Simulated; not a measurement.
# Optical spectrum of CsPbCl3, level by level

How far do the settings move the optical read-outs of CsPbCl3?

Method: DFT, PBE, plane-wave PAW, default files, scalar-relativistic, independent-particle optical response without local fields.

This is a report of a sequence of runs, with most program output left out.

### Step 1. Starting point

The structure is cubic, space group Pm-3m (No. 221). The conventional cell has a = 5.605 Å, b = 5.605 Å, c = 5.605 Å, α = 90.00°, β = 90.00°, γ = 90.00°. Nearest to Pb lie 6 Cl at 2.80 Å. Nearest to Cs lie 12 Cl at 3.96 Å. Nearest to Cl lie 2 Pb at 2.80 Å and 4 Cs at 3.96 Å. Farther neighbours and most contacts between anions are not listed.

### Step 2. Spectrum

With the density converged, the vertical transitions are summed over the zone.

Contents of input.yaml:

```yaml
crystal:
  lattice:
    - [5.605, 0.0, 0.0]
    - [0.0, 5.605, 0.0]
    - [0.0, 0.0, 5.605]
  atoms:
    - { symbol: Pb, position: [0.5, 0.5, 0.5] }
    - { symbol: Cs, position: [0.0, 0.0, 0.0] }
    - { symbol: Cl, position: [0.5, 0.0, 0.5] }
    - { symbol: Cl, position: [0.0, 0.5, 0.5] }
    - { symbol: Cl, position: [0.5, 0.5, 0.0] }
kpoints:
  mp_grid: { grid: [4, 4, 4] }
scf:
  occupations: { method: fixed }
hamiltonian:
  xc: pbe
  pseudopotentials: { kind: paw }
output:
  optics:
    e_range: [0, 22]
    de: 0.05
    sigma: 0.15
    nscf_kmesh: { grid: [6, 6, 6] }
    bands: { spectra_wanted_up_to: 22 }
```

The run is started by

```console
dft run input.yaml --threads 4 --pin off --max-ram 8192MiB --backend cpu --events-out ev --progress --plain --runs-dir out
```

It took 8.9 s on 4 threads of AMD EPYC 9R45, shared host; peak memory 1.6 GiB.

This step gave:

| Property | Result |
| --- | --- |
| electronic dielectric constant ε∞, mean over x, y and z (by symmetry where fewer were run) | 4.298 |
| absorption onset, first axis (α over 10⁴ cm⁻¹, or the direct gap if that lies higher) | 1.954 eV |
| main peak of Im epsilon, first axis | 7.986 eV |
| photocurrent from vertical transitions in a film 500 nm thick on a perfect mirror (two passes), AM1.5G, no front reflection, all carriers collected | 15.20 mA/cm² |
| least direct gap on the mesh | 1.926 eV |
| bands summed | 103 |
| spectra valid up to | 28.65 eV |
| program's estimate of the k-sum error in Im epsilon | 0.06 % |
| electrons in the f-sum | 38.11 |

The Im ε, any direction has structure finer than the step of the table below, so its rows give means over 0.5 eV, whole bins alone (the curve runs from 0 to 22 eV). Peaks (eV: height): 4.65: 3.58, 8.00: 3.88, 10.95: 3.67, 12.15: 2.42, 13.85: 3.47, 14.40: 3.76.

Im ε, any direction against photon energy; means over each step:

```
photon energy (eV)  Im ε, any direction
               1.0                    0
               1.5              0.00114
               2.0                0.343
               2.5                 1.05
               3.0                 1.91
               3.5                 3.20
               4.0                 3.16
               4.5                 3.48
               5.0                 3.37
               5.5                 3.09
               6.0                 2.42
               6.5                 2.31
               7.0                 2.06
               7.5                 2.21
               8.0                 3.47
               8.5                 2.77
               9.0                 2.04
               9.5                 1.43
              10.0                 1.66
              10.5                 2.21
              11.0                 3.27
              11.5                 1.98
              12.0                 2.23
              12.5                 2.14
              13.0                 2.54
              13.5                 3.07
              14.0                 3.17
              14.5                 3.15
              15.0                 1.33
              15.5                0.923
              16.0                 1.06
              16.5                 1.09
              17.0                0.983
              17.5                0.690
              18.0                0.533
              18.5                0.507
              19.0                0.542
              19.5                0.623
              20.0                0.487
              20.5                0.455
              21.0                0.440
              21.5                0.412
```

### Step 3. Sum at the mesh points, 6×6×6

How good is the plain sum over mesh points?

input.yaml: that of step 2 with these lines changed.

```diff
@@ -24,2 +24,3 @@
     nscf_kmesh: { grid: [6, 6, 6] }
+    kdotp_interpolation: "off"
     bands: { spectra_wanted_up_to: 22 }
```

The job ended after 3.4 s (4 threads; peak memory 0.73 GiB; 13 s of CPU time).

This step gave:

| Property | Result |
| --- | --- |
| electronic dielectric constant ε∞, mean over x, y and z (by symmetry where fewer were run) | 4.453 |
| electrons in the f-sum | 38.21 |

The sum runs over mesh points 0.19 Å⁻¹ apart with no interpolation, so peaks are partly noise of the mesh and static values carry its error.

The Im ε has structure finer than the step of the table below, so its rows give means over 1 eV, whole bins alone (the curve runs from 0 to 22 eV). Peaks (eV: height): base run 4.7: 3.58, 8.0: 3.88, 10.9: 3.67, 12.2: 2.42, 13.8: 3.47, 14.4: 3.76; sum at the mesh points, 6×6×6 3.0: 5.10, 3.6: 5.68, 4.3: 4.15, 5.8: 3.80, 8.0: 3.87, 11.0: 4.08, 14.4: 3.90.

The runs together. The Im ε by photon energy; means over each step:

```
photon energy (eV)  base run  sum at the mesh points, 6×6×6
                 1         0                         1.1e-5
                 2     0.396                          0.732
                 3      2.04                           2.24
                 4      3.25                           3.41
                 5      3.43                           2.99
                 6      2.53                           2.73
                 7      2.10                           2.24
                 8      3.06                           2.95
                 9      2.00                           2.04
                10      1.63                           1.69
                11      2.80                           2.74
                12      2.11                           2.06
                13      2.61                           2.65
                14      3.24                           3.24
                15      1.57                           1.58
                16      1.03                           1.01
                17     0.944                          0.934
                18     0.554                          0.583
                19     0.556                          0.538
                20     0.511                          0.534
                21     0.431                          0.417
```

ε∞ goes from 4.30 to 4.45 and the least direct gap stays at 1.93 eV, in 39 % of the base run's time.

### Step 4. Norm-conserving files

Norm-conserving potentials need a higher cutoff and treat the core region otherwise than PAW, so they check the potentials.

This step: DFT, PBE, plane waves, norm-conserving files, scalar-relativistic, independent-particle optical response without local fields.

input.yaml: that of step 3 with these lines changed.

```diff
@@ -17,3 +17,3 @@
   xc: pbe
-  pseudopotentials: { kind: paw }
+  pseudopotentials: { kind: nc }
 output:
@@ -24,3 +24,2 @@
     nscf_kmesh: { grid: [6, 6, 6] }
-    kdotp_interpolation: "off"
     bands: { spectra_wanted_up_to: 22 }
```

The job ended after 16 s (4 threads; peak memory 2.3 GiB).

Read-outs, printed or worked out from the files:

```
electronic dielectric constant ε∞, mean over x, y and z (by symmetry where fewer were run)                                                          : 4.305
absorption onset, first axis (α over 10⁴ cm⁻¹, or the direct gap if that lies higher)                                                               : 1.965 eV
main peak of Im epsilon, first axis                                                                                                                 : 7.990 eV
photocurrent from vertical transitions in a film 500 nm thick on a perfect mirror (two passes), AM1.5G, no front reflection, all carriers collected : 14.93 mA/cm²
least direct gap on the mesh                                                                                                                        : 1.938 eV
spectra valid up to                                                                                                                                 : 28.67 eV
electrons in the f-sum                                                                                                                              : 38.79
```

The Im ε has structure finer than the step of the table below, so its rows give means over 0.5 eV, whole bins alone (the curve runs from 0 to 22 eV). Peaks (eV: height): base run 4.65: 3.58, 8.00: 3.88, 10.95: 3.67, 12.15: 2.42, 13.85: 3.47, 14.40: 3.76; norm-conserving files 5.30: 3.58, 8.00: 3.89, 10.95: 3.70, 12.15: 2.43, 13.85: 3.54, 14.40: 3.84.

The runs together. Table of Im ε by photon energy; means over each step:

```
photon energy (eV)  base run  norm-conserving files
               1.0         0                      0
               1.5   0.00114                 8.7e-4
               2.0     0.343                  0.324
               2.5      1.05                   1.03
               3.0      1.91                   1.87
               3.5      3.20                   3.18
               4.0      3.16                   3.15
               4.5      3.48                   3.47
               5.0      3.37                   3.37
               5.5      3.09                   3.11
               6.0      2.42                   2.43
               6.5      2.31                   2.31
               7.0      2.06                   2.07
               7.5      2.21                   2.21
               8.0      3.47                   3.47
               8.5      2.77                   2.78
               9.0      2.04                   2.05
               9.5      1.43                   1.44
              10.0      1.66                   1.67
              10.5      2.21                   2.21
              11.0      3.27                   3.30
              11.5      1.98                   2.00
              12.0      2.23                   2.25
              12.5      2.14                   2.15
              13.0      2.54                   2.56
              13.5      3.07                   3.12
              14.0      3.17                   3.24
              14.5      3.15                   3.25
              15.0      1.33                   1.38
              15.5     0.923                  0.935
              16.0      1.06                   1.08
              16.5      1.09                   1.11
              17.0     0.983                   1.01
              17.5     0.690                  0.717
              18.0     0.533                  0.549
              18.5     0.507                  0.523
              19.0     0.542                  0.565
              19.5     0.623                  0.649
              20.0     0.487                  0.509
              20.5     0.455                  0.476
              21.0     0.440                  0.465
              21.5     0.412                  0.429
```

ε∞ hardly moves (4.298 to 4.305), the least direct gap goes from 1.93 to 1.94 eV, the onset goes from 1.95 to 1.96 eV and the main peak stays at 7.99 eV, at 1.8 times the base run's time.

### Step 5. All-electron LAPW

An all-electron basis checks the pseudopotential approximation; it sums at mesh points, without interpolation.

This step: DFT, PBE, all-electron LAPW, scalar-relativistic, independent-particle optical response without local fields.

input.yaml: that of step 4 with these lines changed.

```diff
@@ -17,3 +17,3 @@
   xc: pbe
-  pseudopotentials: { kind: nc }
+  pseudopotentials: { kind: all_electron, lapw: {} }
 output:
```

Elapsed: 16 s, on 4 threads; peak memory 1.1 GiB.

Read-outs, printed or worked out from the files:

* electronic dielectric constant ε∞, mean over x, y and z (by symmetry where fewer were run): 4.446
* least direct gap on the mesh: 1.925 eV
* bands summed: 151
* spectra valid up to: 31.12 eV
* electrons in the f-sum: 52.65

The sum runs over mesh points 0.19 Å⁻¹ apart with no interpolation, so peaks are partly noise of the mesh and static values carry its error.

The Im ε has structure finer than the step of the table below, so its rows give means over 0.5 eV, whole bins alone (the curve runs from 0 to 22 eV). Peaks (eV: height): base run 4.65: 3.58, 8.00: 3.88, 10.95: 3.67, 12.15: 2.42, 13.85: 3.47, 14.40: 3.76; all-electron LAPW 3.05: 5.11, 3.65: 5.68, 4.35: 4.15, 5.75: 3.80, 7.95: 3.87, 11.00: 4.07, 14.40: 3.91.

The runs together. Im ε against photon energy; means over each step:

```
photon energy (eV)  base run  all-electron LAPW
               1.0         0                  0
               1.5   0.00114             0.0296
               2.0     0.343              0.553
               2.5      1.05               1.64
               3.0      1.91               2.86
               3.5      3.20               3.22
               4.0      3.16               2.46
               4.5      3.48               3.44
               5.0      3.37               3.14
               5.5      3.09               3.08
               6.0      2.42               2.70
               6.5      2.31               2.16
               7.0      2.06               2.53
               7.5      2.21               1.84
               8.0      3.47               3.41
               8.5      2.77               2.79
               9.0      2.04               2.07
               9.5      1.43               1.50
              10.0      1.66               1.56
              10.5      2.21               2.26
              11.0      3.27               3.34
              11.5      1.98               1.94
              12.0      2.23               2.12
              12.5      2.14               2.35
              13.0      2.54               2.38
              13.5      3.07               3.11
              14.0      3.17               3.15
              14.5      3.15               3.17
              15.0      1.33               1.34
              15.5     0.923              0.932
              16.0      1.06               1.04
              16.5      1.09               1.10
              17.0     0.983              0.937
              17.5     0.690              0.717
              18.0     0.533              0.546
              18.5     0.507              0.488
              19.0     0.542              0.571
              19.5     0.623              0.568
              20.0     0.487              0.558
              20.5     0.455              0.411
              21.0     0.440              0.446
              21.5     0.412              0.414
```

ε∞ goes from 4.30 to 4.45 and the least direct gap hardly moves (1.926 to 1.925 eV), at 1.8 times the base run's time. This run lacks the estimate for the higher bands; the summed bands alone gave 4.27 in the other. Part of this change is the error of a sum at mesh points without interpolation, not the method.

### Step 6. Cost and result

Times are for 4 threads of AMD EPYC 9R45, shared host. The series side by side:

```
no.                                              run  electronic dielectric constant ε∞, mean over x, y and z (by symmetry where fewer were run)  least direct gap on the mesh (eV)   time  memory (GiB)
  1                                         spectrum                                                                                       4.298                              1.926  8.9 s           1.6
  2  sum at the mesh points, 6×6×6 (k not converged)                                                                                       4.453                              1.926  3.4 s          0.73
  3                            norm-conserving files                                                                                       4.305                              1.938   16 s           2.3
  4              all-electron LAPW (k not converged)                                                                                       4.446                              1.925   16 s           1.1
```

### Step 7. What came out

| Item | Value |
| --- | --- |
| electronic dielectric constant ε∞, mean over x, y and z (by symmetry where fewer were run) (independent particles) | 4.30 |
| absorption onset, first axis (α over 10⁴ cm⁻¹, or the direct gap if that lies higher) | 1.95 eV |
| main peak of Im epsilon, first axis | 7.99 eV |
| photocurrent from vertical transitions in a film 500 nm thick on a perfect mirror (two passes), AM1.5G, no front reflection, all carriers collected | 15.2 mA/cm² |

ε∞ moves most in “all-electron LAPW, against the summed bands alone” (+4 %, partly through the sum over k) and “sum at the mesh points, 6×6×6” (+4 %). It changes by under 1 % in “norm-conserving files”. The absorption coefficient passes 10⁴ cm⁻¹ at 1.95 eV, inside the visible range. Across the runs of step 6 the electronic dielectric constant ε∞, mean over x, y and z (by symmetry where fewer were run) runs from 4.30 (spectrum) to 4.45 (sum at the mesh points, 6×6×6 (k not converged)), while the wall time spans a factor of 4.7. Excitons and phonon-assisted transitions are missing, and so are local fields; PBE gaps are as a rule too small, which pulls the onset down and ε∞ up, while the missing spin-orbit coupling works the other way with such heavy atoms. In the base run ε includes the program's bounded estimate of what the bands above those summed add. Spin-orbit coupling is left out although heavy atoms are present.

[Logs are printed without paths, hosts, clocks, repeated set-up lines and the standing remarks that a program may print on its own settings, such as how far it seeks lower states.]

[Hosts, paths, dates, database ids (printed as entryN), source tags and the programs' standing remarks are cut or masked in the printed files.]
